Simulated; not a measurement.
# H (I4/mmm, 2 atoms in the cell): cost and accuracy of phonon frequencies

Which level is worth its cost for the vibrations of H (I4/mmm, 2 atoms in the cell)?

Method: DFT PBEsol, scalar-relativistic, plane waves, PAW, in the first sound run; inputs show where later runs differ.

This is a report of a sequence of runs, with most program output left out.

### 1. The starting structure

The structure is tetragonal, space group I4/mmm (No. 139). The conventional cell has a = 3.383 Å, b = 3.383 Å, c = 4.117 Å, α = 90.00°, β = 90.00°, γ = 90.00°. Nearest to H lie 1 H at 0.74 Å.

### 2. Coarse relaxation

A rough relaxation comes first, because large forces or stress need no tight tolerances yet.

Contents of input.yaml:

```yaml
crystal:
  lattice:
    - [-1.69153447, 1.69153447, 2.05847399]
    - [1.69153447, -1.69153447, 2.05847399]
    - [1.69153447, 1.69153447, -2.05847399]
  atoms:
    - { symbol: H, position: [0.90986229, 0.90986229, 0.0] }
    - { symbol: H, position: [0.09013771, 0.09013771, 0.0] }
kpoints:
  mp_grid: { grid: [8, 8, 8] }
hamiltonian:
  xc: pbesol
scf:
  occupations: { method: gaussian, width: 0.1 }
output:
  forces: true
  stress: true
  eigenvalues: true
relax:
  adjacent_minimum: "off"
  f_tol: 0.05
  max_steps: 80
  cell: { stress_tol: 0.5 }
```

Command:

```sh
$ dft run input.yaml --threads 4 --pin off --max-ram 7168MiB --backend cpu --events-out ev --progress --plain --runs-dir out
```

Wall time 1.3 s (4 threads of Arm Neoverse N1, shared host); peak memory 0.25 GiB; 3.5 s of CPU time.

Step by step:

| step | energy less that of the first step (eV) | largest force component (eV/Å) | pressure (GPa) | volume (Å³) |
| --- | --- | --- | --- | --- |
| 1 | 0.0000 | 0.6025 | 1.15 | 23.56 |
| 2 | -0.0050 | 0.0438 | 0.19 | 23.73 |
| 3* | -0.0052 | 0.0436 | 0.19 | 23.73 |

Relaxation steps marked * repeat the geometry before them on a plane-wave basis chosen anew for their cell, so energy and pressure can jump there.

The run keeps the 16 symmetry operations that it works with, so distortions that break them were not tested.

| conventional cell, symmetrised | before | after | change |
| --- | --- | --- | --- |
| a (Å) | 3.383 | 3.390 | +0.2 % |
| b (Å) | 3.383 | 3.390 | +0.2 % |
| c (Å) | 4.117 | 4.130 | +0.3 % |
| volume (Å³/atom) | 11.78 | 11.86 | +0.7 % |

Final coordinates:

```
H
1.0
    -1.69485    1.69485    2.06509
     1.69485   -1.69485    2.06509
     1.69485    1.69485   -2.06509
H
2
Direct
  0.90822 0.90822 0.00000
  0.09178 0.09178 0.00000
```

This step gave:

```yaml
pressure: 0.1948 GPa
gap_on_the_k_mesh: 8.587 eV
volume_per_atom: 11.86 Å³
direct_gap_on_mesh: 9.425 eV
```

In this step the volume went from 11.78 to 11.86 Å³/atom.

### 3. Bringing the structure to rest

Harmonic phonons are second derivatives at a point where the forces vanish, and they are wanted at zero stress, so atoms and cell are relaxed first.

input.yaml, the sections that differ from step 2:

```yaml
crystal:
  lattice:
    - [-1.6948509901, 1.6948509901, 2.0650944438]
    - [1.6948509901, -1.6948509901, 2.0650944438]
    - [1.6948509901, 1.6948509901, -2.0650944438]
  atoms:
    - { symbol: H, position: [0.9082202535, 0.9082202535, 0.0] }
    - { symbol: H, position: [0.0917797465, 0.0917797465, 0.0] }
scf:
  occupations: { method: gaussian, width: 0.02 }
relax:
  adjacent_minimum: "off"
  f_tol: 0.005
  max_steps: 80
  cell: { stress_tol: 0.05 }
# kpoints, hamiltonian, output: as in step 2
```

It took 4.3 s on 4 threads; peak memory 0.26 GiB.

The steps of the relaxation:

| step | energy less that of the first step (eV) | largest force component (eV/Å) | pressure (GPa) | volume (Å³) |
| --- | --- | --- | --- | --- |
| 1 | 0.0000 | 0.0437 | 0.19 | 23.73 |
| 2 | 0.0000 | 0.0018 | 0.11 | 23.88 |
| 3 | 0.0003 | 0.0467 | -0.01 | 24.43 |
| 4 | 0.0008 | 0.0427 | -0.05 | 25.12 |
| 5 | 0.0011 | 0.0134 | -0.03 | 25.41 |
| 6 | 0.0011 | 0.0025 | -0.01 | 25.40 |
| 7* | -0.0010 | 0.0024 | 0.06 | 25.40 |
| 8 | -0.0006 | 0.0007 | 0.04 | 25.97 |
| 9 | 0.0003 | 0.0100 | 0.02 | 26.89 |
| 10 | 0.0003 | 0.0017 | 0.00 | 26.90 |
| 11* | -0.0014 | 0.0017 | 0.02 | 26.90 |

Relaxation steps marked * repeat the geometry before them on a plane-wave basis chosen anew for their cell, so energy and pressure can jump there.

The run keeps the 16 symmetry operations that it works with, so distortions that break them were not tested.

| conventional cell, symmetrised | before | after | change |
| --- | --- | --- | --- |
| a (Å) | 3.390 | 3.508 | +3.5 % |
| b (Å) | 3.390 | 3.508 | +3.5 % |
| c (Å) | 4.130 | 4.371 | +5.8 % |
| volume (Å³/atom) | 11.86 | 13.45 | +13.4 % |

The atoms that moved most (Å, as changes of fractional coordinates times the final cell):

| atom | dx | dy | dz | length |
| --- | --- | --- | --- | --- |
| H1 | 0.000 | 0.000 | 0.022 | 0.022 |
| H2 | 0.000 | 0.000 | -0.022 | 0.022 |

Final coordinates:

```
H
1.0
    -1.75425    1.75425    2.18564
     1.75425   -1.75425    2.18564
     1.75425    1.75425   -2.18564
H
2
Direct
  0.91314 0.91314 0.00000
  0.08686 0.08686 0.00000
```

This step gave:

| Item | Value |
| --- | --- |
| pressure | 0.02244 GPa |
| gap on the k-mesh | 8.865 eV |
| volume per atom | 13.45 Å³ |
| direct gap on mesh | 9.516 eV |

In this step the volume went from 11.86 to 13.45 Å³/atom.

### 4. Bringing the structure to rest

The relaxation is repeated from its end on the same settings, as a check that it has come to rest.

input.yaml, the sections that differ from step 3:

```yaml
crystal:
  lattice:
    - [-1.7542499926, 1.7542499926, 2.1856378939]
    - [1.7542499926, -1.7542499926, 2.1856378939]
    - [1.7542499926, 1.7542499926, -2.1856378939]
  atoms:
    - { symbol: H, position: [0.9131439383, 0.9131439383, 0.0] }
    - { symbol: H, position: [0.0868560617, 0.0868560617, 0.0] }
output:
  forces: true
  stress: true
  eigenvalues: true
  write_density: true
  write_potential: true
  elf: true
  volumetric_format: npy
# kpoints, hamiltonian, scf, relax: as in step 3
```

It took 0.95 s on 4 threads; peak memory 0.26 GiB; 2.4 s of CPU time.

Little changed from the start: no atom moved by 0.005 Å and no cell edge by 0.1 %.

This step gave:

| Property | Result |
| --- | --- |
| pressure | 0.02245 GPa |

In this step the volume went from 13.45 to 13.45 Å³/atom.

### 5. Relaxing to small forces for the phonons

Phonons need a cell at rest on their own settings, so the relaxation is repeated with tight tolerances on forces and stress, using the mesh and the filling of the phonon run that follows.

input.yaml, the sections that differ from step 4:

```yaml
scf:
  occupations: { method: fixed }
output:
  forces: true
  stress: true
  eigenvalues: true
relax:
  adjacent_minimum: "off"
  f_tol: 0.001
  max_steps: 60
  cell: { stress_tol: 0.01 }
# crystal, kpoints, hamiltonian: as in step 4
```

It took 4.4 s on 4 threads; peak memory 0.26 GiB; 13 s of CPU time.

The steps of the relaxation:

| step | energy less that of the first step (eV) | largest force component (eV/Å) | pressure (GPa) | volume (Å³) |
| --- | --- | --- | --- | --- |
| 1 | 0.0000 | 0.0017 | 0.02 | 26.90 |
| 2 | 0.0000 | 0.0001 | 0.02 | 26.94 |
| 3 | 0.0004 | 0.0047 | 0.01 | 27.43 |
| 4 | 0.0004 | 0.0005 | 0.00 | 27.44 |
| 5* | -0.0001 | 0.0007 | 0.02 | 27.44 |
| 6 | 0.0000 | 0.0000 | 0.01 | 27.60 |
| 7 | 0.0004 | 0.0017 | 0.00 | 28.01 |
| 8 | 0.0004 | 0.0001 | 0.00 | 28.02 |
| 9* | -0.0001 | 0.0001 | 0.01 | 28.02 |
| 10 | -0.0001 | 0.0000 | 0.01 | 28.10 |
| 11 | 0.0002 | 0.0006 | 0.00 | 28.34 |
| 12* | -0.0002 | 0.0006 | 0.00 | 28.34 |

Relaxation steps marked * repeat the geometry before them on a plane-wave basis chosen anew for their cell, so energy and pressure can jump there.

The run keeps the 16 symmetry operations that it works with, so distortions that break them were not tested.

| conventional cell, symmetrised | before | after | change |
| --- | --- | --- | --- |
| a (Å) | 3.508 | 3.556 | +1.4 % |
| b (Å) | 3.508 | 3.556 | +1.4 % |
| c (Å) | 4.371 | 4.482 | +2.5 % |
| volume (Å³/atom) | 13.45 | 14.17 | +5.3 % |

Final coordinates:

```
H
1.0
    -1.77808    1.77808    2.24113
     1.77808   -1.77808    2.24113
     1.77808    1.77808   -2.24113
H
2
Direct
  0.91531 0.91531 0.00000
  0.08469 0.08469 0.00000
```

Numbers from this step:

```
pressure           : 0.002737 GPa
gap on the k-mesh  : 8.974 eV
volume per atom    : 14.17 Å³
direct gap on mesh : 9.556 eV
```

The largest force component left is 0.63 meV/Å and the pressure is 0.003 GPa, within the tolerances set. The cell now holds 14.17 Å³/atom.

### 6. Phonons at this level, cutoff 420 eV, level PBEsol, PAW

Phonons at the base level, against which the other rungs are read.

Contents of input.yaml:

```yaml
crystal:
  lattice:
    - [-1.7780787993, 1.7780787993, 2.2411275478]
    - [1.7780787993, -1.7780787993, 2.2411275478]
    - [1.7780787993, 1.7780787993, -2.2411275478]
  atoms:
    - { symbol: H, position: [0.9153093121, 0.9153093121, 0.0] }
    - { symbol: H, position: [0.0846906879, 0.0846906879, 0.0] }
kpoints:
  mp_grid: { grid: [8, 8, 8] }
hamiltonian:
  xc: pbesol
scf:
  occupations: { method: fixed }
output:
  eigenvalues: true
phonons:
  method: dfpt
  dielectric: true
  rigid_motions: translations
  raman: true
  qmesh: [2, 2, 2]
  temperatures: { t_max: 1000, t_step: 50 }
  qpath:
    path:
      - [[0.0, 0.0, 0.0], [0.0, 0.0, 0.5], [0.25, 0.25, 0.25], [0.0, 0.5, 0.0], [0.0, 0.0, 0.0], [0.5, 0.5, -0.5], [0.40736526, 0.59263474, -0.40736526]]
      - [[-0.40736526, 0.40736526, 0.40736526], [0.0, 0.0, 0.0]]
      - [[0.0, 0.0, 0.5], [-0.31473052, 0.31473052, 0.5]]
      - [[0.5, 0.5, -0.31473052], [0.5, 0.5, -0.5]]
    npoints: 10
```

The job ended after 14 s (4 threads; peak memory 0.44 GiB; 51 s of CPU time).

Numbers from this step:

- sum-rule residual before enforcement: 2.73e-5 eV/Å²
- miss of the charge sum rule: 1.70e-5 e
- lowest frequency on the path: -124.7 cm⁻¹
- point group: 4/mmm
- highest frequency on the path or at a solved wavevector: 4243 cm⁻¹
- highest optical mode at the zone centre (no LO-TO term): 4228 cm⁻¹
- lowest optical zone-centre mode: 153.6 cm⁻¹
- mean high-frequency dielectric constant: 1.453
- largest Born charge (third of the trace): 0 e
- mean static dielectric constant: 1.453
- top of the zone-centre spectrum with the field: 4228 cm⁻¹
- lowest mode on the q mesh (acoustic modes at Γ apart): -124.7 cm⁻¹

Patterns of degenerate modes are one choice out of their space. Modes at Γ:

| mode | frequency (cm⁻¹) | symmetry |
| --- | --- | --- |
| 1 | 0.0 | acoustic |
| 2 | 0.0 | acoustic |
| 3 | 0.0 | acoustic |
| 4 | 153.6 | Eg |
| 5 | 153.6 | Eg |
| 6 | 4227.7 | A1g |

Displacements in mode 4 (153.6 cm⁻¹), the largest set to 1:
```
H1   0.00  1.00  0.00
H2   0.00 -1.00  0.00
```

Displacements in mode 6 (4227.7 cm⁻¹), the largest set to 1:
```
H1   0.00  0.00 -1.00
H2   0.00  0.00  1.00
```

Interpolated from a 2×2×2 q mesh, rough between the solved points. The phonon branches at the labelled points (cm⁻¹):

| point | branch 1 | branch 2 | branch 3 | branch 4 | branch 5 | branch 6 |
| --- | --- | --- | --- | --- | --- | --- |
| Γ | 0 | 0 | 0 | 154 | 154 | 4228 |
| halfway | -10 | 52 | 70 | 89 | 185 | 4231 |
| X | -125 | 73 | 86 | 98 | 211 | 4234 |
| halfway | -107 | 60 | 86 | 135 | 206 | 4234 |
| P | -51 | -51 | 86 | 183 | 183 | 4234 |
| halfway | -36 | 24 | 89 | 152 | 180 | 4234 |
| N | 59 | 64 | 79 | 104 | 178 | 4234 |
| halfway | 32 | 37 | 74 | 125 | 168 | 4231 |
| Γ | 0 | 0 | 0 | 154 | 154 | 4228 |
| halfway | -57 | -57 | 89 | 146 | 146 | 4235 |
| M | -112 | -112 | 86 | 86 | 128 | 4243 |
| halfway | -112 | -103 | 85 | 87 | 126 | 4243 |
| S | -110 | -70 | 82 | 89 | 124 | 4242 |
| jump to S0 | -110 | -70 | 82 | 89 | 124 | 4242 |
| halfway | 51 | 56 | 65 | 78 | 167 | 4233 |
| Γ | 0 | 0 | 0 | 154 | 154 | 4228 |
| jump to X | -125 | 73 | 86 | 98 | 211 | 4234 |
| halfway | -122 | 76 | 95 | 96 | 180 | 4236 |
| R | -116 | 58 | 82 | 90 | 122 | 4241 |
| jump to G′ | -116 | 58 | 82 | 90 | 122 | 4241 |
| halfway | -113 | -90 | 85 | 87 | 126 | 4242 |
| M | -112 | -112 | 86 | 86 | 128 | 4243 |

Optical modes at the zone centre, without and with the macroscopic field of the longitudinal modes; each column is sorted by frequency, so a row need not hold one and the same mode. Modes with and without the field, by row:

| rank among optical modes | no field (cm⁻¹) | q along (1, 0, 0) (cm⁻¹) |
| --- | --- | --- |
| 1 | 153.6 | 153.6 |
| 2 | 153.6 | 153.6 |
| 3 | 4228 | 4228 |

High-frequency dielectric tensor:

```
1.40 0.00 0.00
0.00 1.40 0.00
0.00 0.00 1.56
```

The Born charge (rows field, columns displacement) vanishes on all sites.

Activity x (w_L - w)^4 (n + 1)/w, 532 nm, 300 K; modes without the macroscopic field alone. Lines of the Raman spectrum (strongest = 100):

| position (cm⁻¹) | label | relative intensity |
| --- | --- | --- |
| 154 | Eg | 100 |
| 4228 | A1g | 8.8 |

Acoustic zeros apart, the lowest mode solved is imaginary, 124.7i cm⁻¹, so the energy falls along it.

### 7. Relaxation at the next level, cutoff 420 eV, level LDA, PAW

LDA is the simplest rung. It overbinds, so a smaller cell is to be expected. The cell is relaxed at this level first, starting from the base cell; the level goes from PBEsol, PAW to LDA, PAW.

This step: DFT LDA, scalar-relativistic, plane waves, PAW.

input.yaml, the sections that differ from step 6:

```yaml
hamiltonian:
  xc: lda
output:
  forces: true
  stress: true
  eigenvalues: true
relax:
  adjacent_minimum: "off"
  f_tol: 0.001
  max_steps: 60
  cell: { stress_tol: 0.01 }
# crystal, kpoints, scf: as in step 6
# phonons: removed
```

The job ended after 7.5 s (4 threads; peak memory 0.25 GiB; 22 s of CPU time).

Relaxation path (22 of 25):

| step | energy less that of the first step (eV) | largest force component (eV/Å) | pressure (GPa) | volume (Å³) |
| --- | --- | --- | --- | --- |
| 1 | 0.0000 | 0.3321 | -0.10 | 28.34 |
| 2 | -0.0058 | 0.0298 | -0.54 | 27.43 |
| 3 | -0.0183 | 0.2473 | -1.03 | 24.56 |
| 4 | -0.0359 | 0.1931 | -0.96 | 21.00 |
| 6 | -0.0545 | 0.1795 | 0.85 | 15.07 |
| 7 | -0.0553 | 0.0707 | 0.37 | 15.51 |
| 8 | -0.0553 | 0.0061 | 0.02 | 15.95 |
| 9 | -0.0551 | 0.0097 | -0.04 | 16.10 |
| 10 | -0.0551 | 0.0101 | -0.05 | 16.13 |
| 11 | -0.0551 | 0.0719 | 0.17 | 16.09 |
| 12 | -0.0552 | 0.0007 | -0.02 | 16.11 |
| 14 | -0.0553 | 0.0025 | 0.00 | 16.04 |
| 15 | -0.0553 | 0.0000 | 0.00 | 16.03 |
| 16* | -0.0514 | 0.0033 | -0.21 | 16.03 |
| 17 | -0.0529 | 0.0151 | 0.02 | 15.33 |
| 18 | -0.0527 | 0.0002 | 0.02 | 15.42 |
| 19 | -0.0527 | 0.0004 | 0.00 | 15.47 |
| 20* | -0.0518 | 0.0008 | -0.04 | 15.47 |
| 22 | -0.0520 | 0.0206 | 0.06 | 15.35 |
| 23 | -0.0520 | 0.0002 | -0.01 | 15.37 |
| 24 | -0.0520 | 0.0000 | 0.00 | 15.35 |
| 25* | -0.0518 | 0.0002 | 0.00 | 15.35 |

Relaxation steps marked * repeat the geometry before them on a plane-wave basis chosen anew for their cell, so energy and pressure can jump there. Other such steps can lie between the rows shown. Relaxation steps 11, 22 were tried and not accepted.

Forces are held to the 16 operations that the run works with; a distortion that breaks them can't arise in this run.

| cell as run | before | after | change |
| --- | --- | --- | --- |
| a (Å) | 3.368 | 2.776 | -17.6 % |
| b (Å) | 3.368 | 2.776 | -17.6 % |
| c (Å) | 3.368 | 2.776 | -17.6 % |
| α (°) | 116.28 | 118.97 | +2.3 % |
| β (°) | 116.28 | 118.97 | +2.3 % |
| γ (°) | 96.58 | 91.79 | -5.0 % |
| volume (Å³/atom) | 14.17 | 7.68 | -45.8 % |

The atoms that moved most (Å, as changes of fractional coordinates times the final cell):

| atom | dx | dy | dz | length |
| --- | --- | --- | --- | --- |
| H1 | 0.000 | 0.000 | -0.058 | 0.058 |
| H2 | 0.000 | 0.000 | 0.058 | 0.058 |

Final coordinates:

```
H
1.0
    -1.40951    1.40951    1.93196
     1.40951   -1.40951    1.93196
     1.40951    1.40951   -1.93196
H
2
Direct
  0.90022 0.90022 0.00000
  0.09978 0.09978 0.00000
```

This step gave:

| Property | Result |
| --- | --- |
| pressure | -0.004201 GPa |
| gap on the k-mesh | 7.184 eV |
| volume per atom | 7.677 Å³ |
| direct gap on mesh | 7.700 eV |

The volume is 7.68 Å³/atom, -45.8 % against the base level.

### 8. Phonons at this level, cutoff 420 eV, level LDA, PAW

Phonons at this level's own cell.

Contents of input.yaml:

```yaml
crystal:
  lattice:
    - [-1.4095101104, 1.4095101104, 1.9319552933]
    - [1.4095101104, -1.4095101104, 1.9319552933]
    - [1.4095101104, 1.4095101104, -1.9319552933]
  atoms:
    - { symbol: H, position: [0.9002249218, 0.9002249218, 0.0] }
    - { symbol: H, position: [0.0997750782, 0.0997750782, 0.0] }
kpoints:
  mp_grid: { grid: [8, 8, 8] }
hamiltonian:
  xc: lda
scf:
  occupations: { method: fixed }
output:
  eigenvalues: true
phonons:
  method: dfpt
  dielectric: true
  rigid_motions: translations
  raman: true
  qmesh: [2, 2, 2]
  temperatures: { t_max: 1000, t_step: 50 }
  qpath:
    path:
      - [[0.0, 0.0, 0.0], [0.0, 0.0, 0.5], [0.25, 0.25, 0.25], [0.0, 0.5, 0.0], [0.0, 0.0, 0.0], [0.5, 0.5, -0.5], [0.38307064, 0.61692936, -0.38307064]]
      - [[-0.38307064, 0.38307064, 0.38307064], [0.0, 0.0, 0.0]]
      - [[0.0, 0.0, 0.5], [-0.26614129, 0.26614129, 0.5]]
      - [[0.5, 0.5, -0.26614129], [0.5, 0.5, -0.5]]
    npoints: 10
```

Elapsed: 11 s, on 4 threads; peak memory 0.36 GiB.

Patterns of degenerate modes are one choice out of their space. Modes at Γ:

| mode | frequency (cm⁻¹) | symmetry |
| --- | --- | --- |
| 1 | 0.0 | acoustic |
| 2 | 0.0 | acoustic |
| 3 | 0.0 | acoustic |
| 4 | 216.0 | Eg |
| 5 | 216.0 | Eg |
| 6 | 4084.7 | A1g |

Displacements in mode 5 (216.0 cm⁻¹), the largest set to 1:
```
H1  -0.02 -1.00  0.00
H2   0.02  1.00  0.00
```

Displacements in mode 6 (4084.7 cm⁻¹), the largest set to 1:
```
H1   0.00  0.00  1.00
H2   0.00  0.00 -1.00
```

The highest optical mode at the zone centre (no LO-TO term) is 4084.7 cm⁻¹, -143.1 cm⁻¹ against the base run, at a volume -45.8 % from the base. Acoustic zeros apart, the lowest mode solved is imaginary, 204.8i cm⁻¹, so the energy falls along it.

(Continued in part 2 of 2.)

[Logs are printed without paths, hosts, clocks, repeated set-up lines and the standing remarks that a program may print on its own settings, such as how far it seeks lower states.]

[Hosts, paths, dates, database ids (printed as entryN), source tags and the programs' standing remarks are cut or masked in the printed files.]
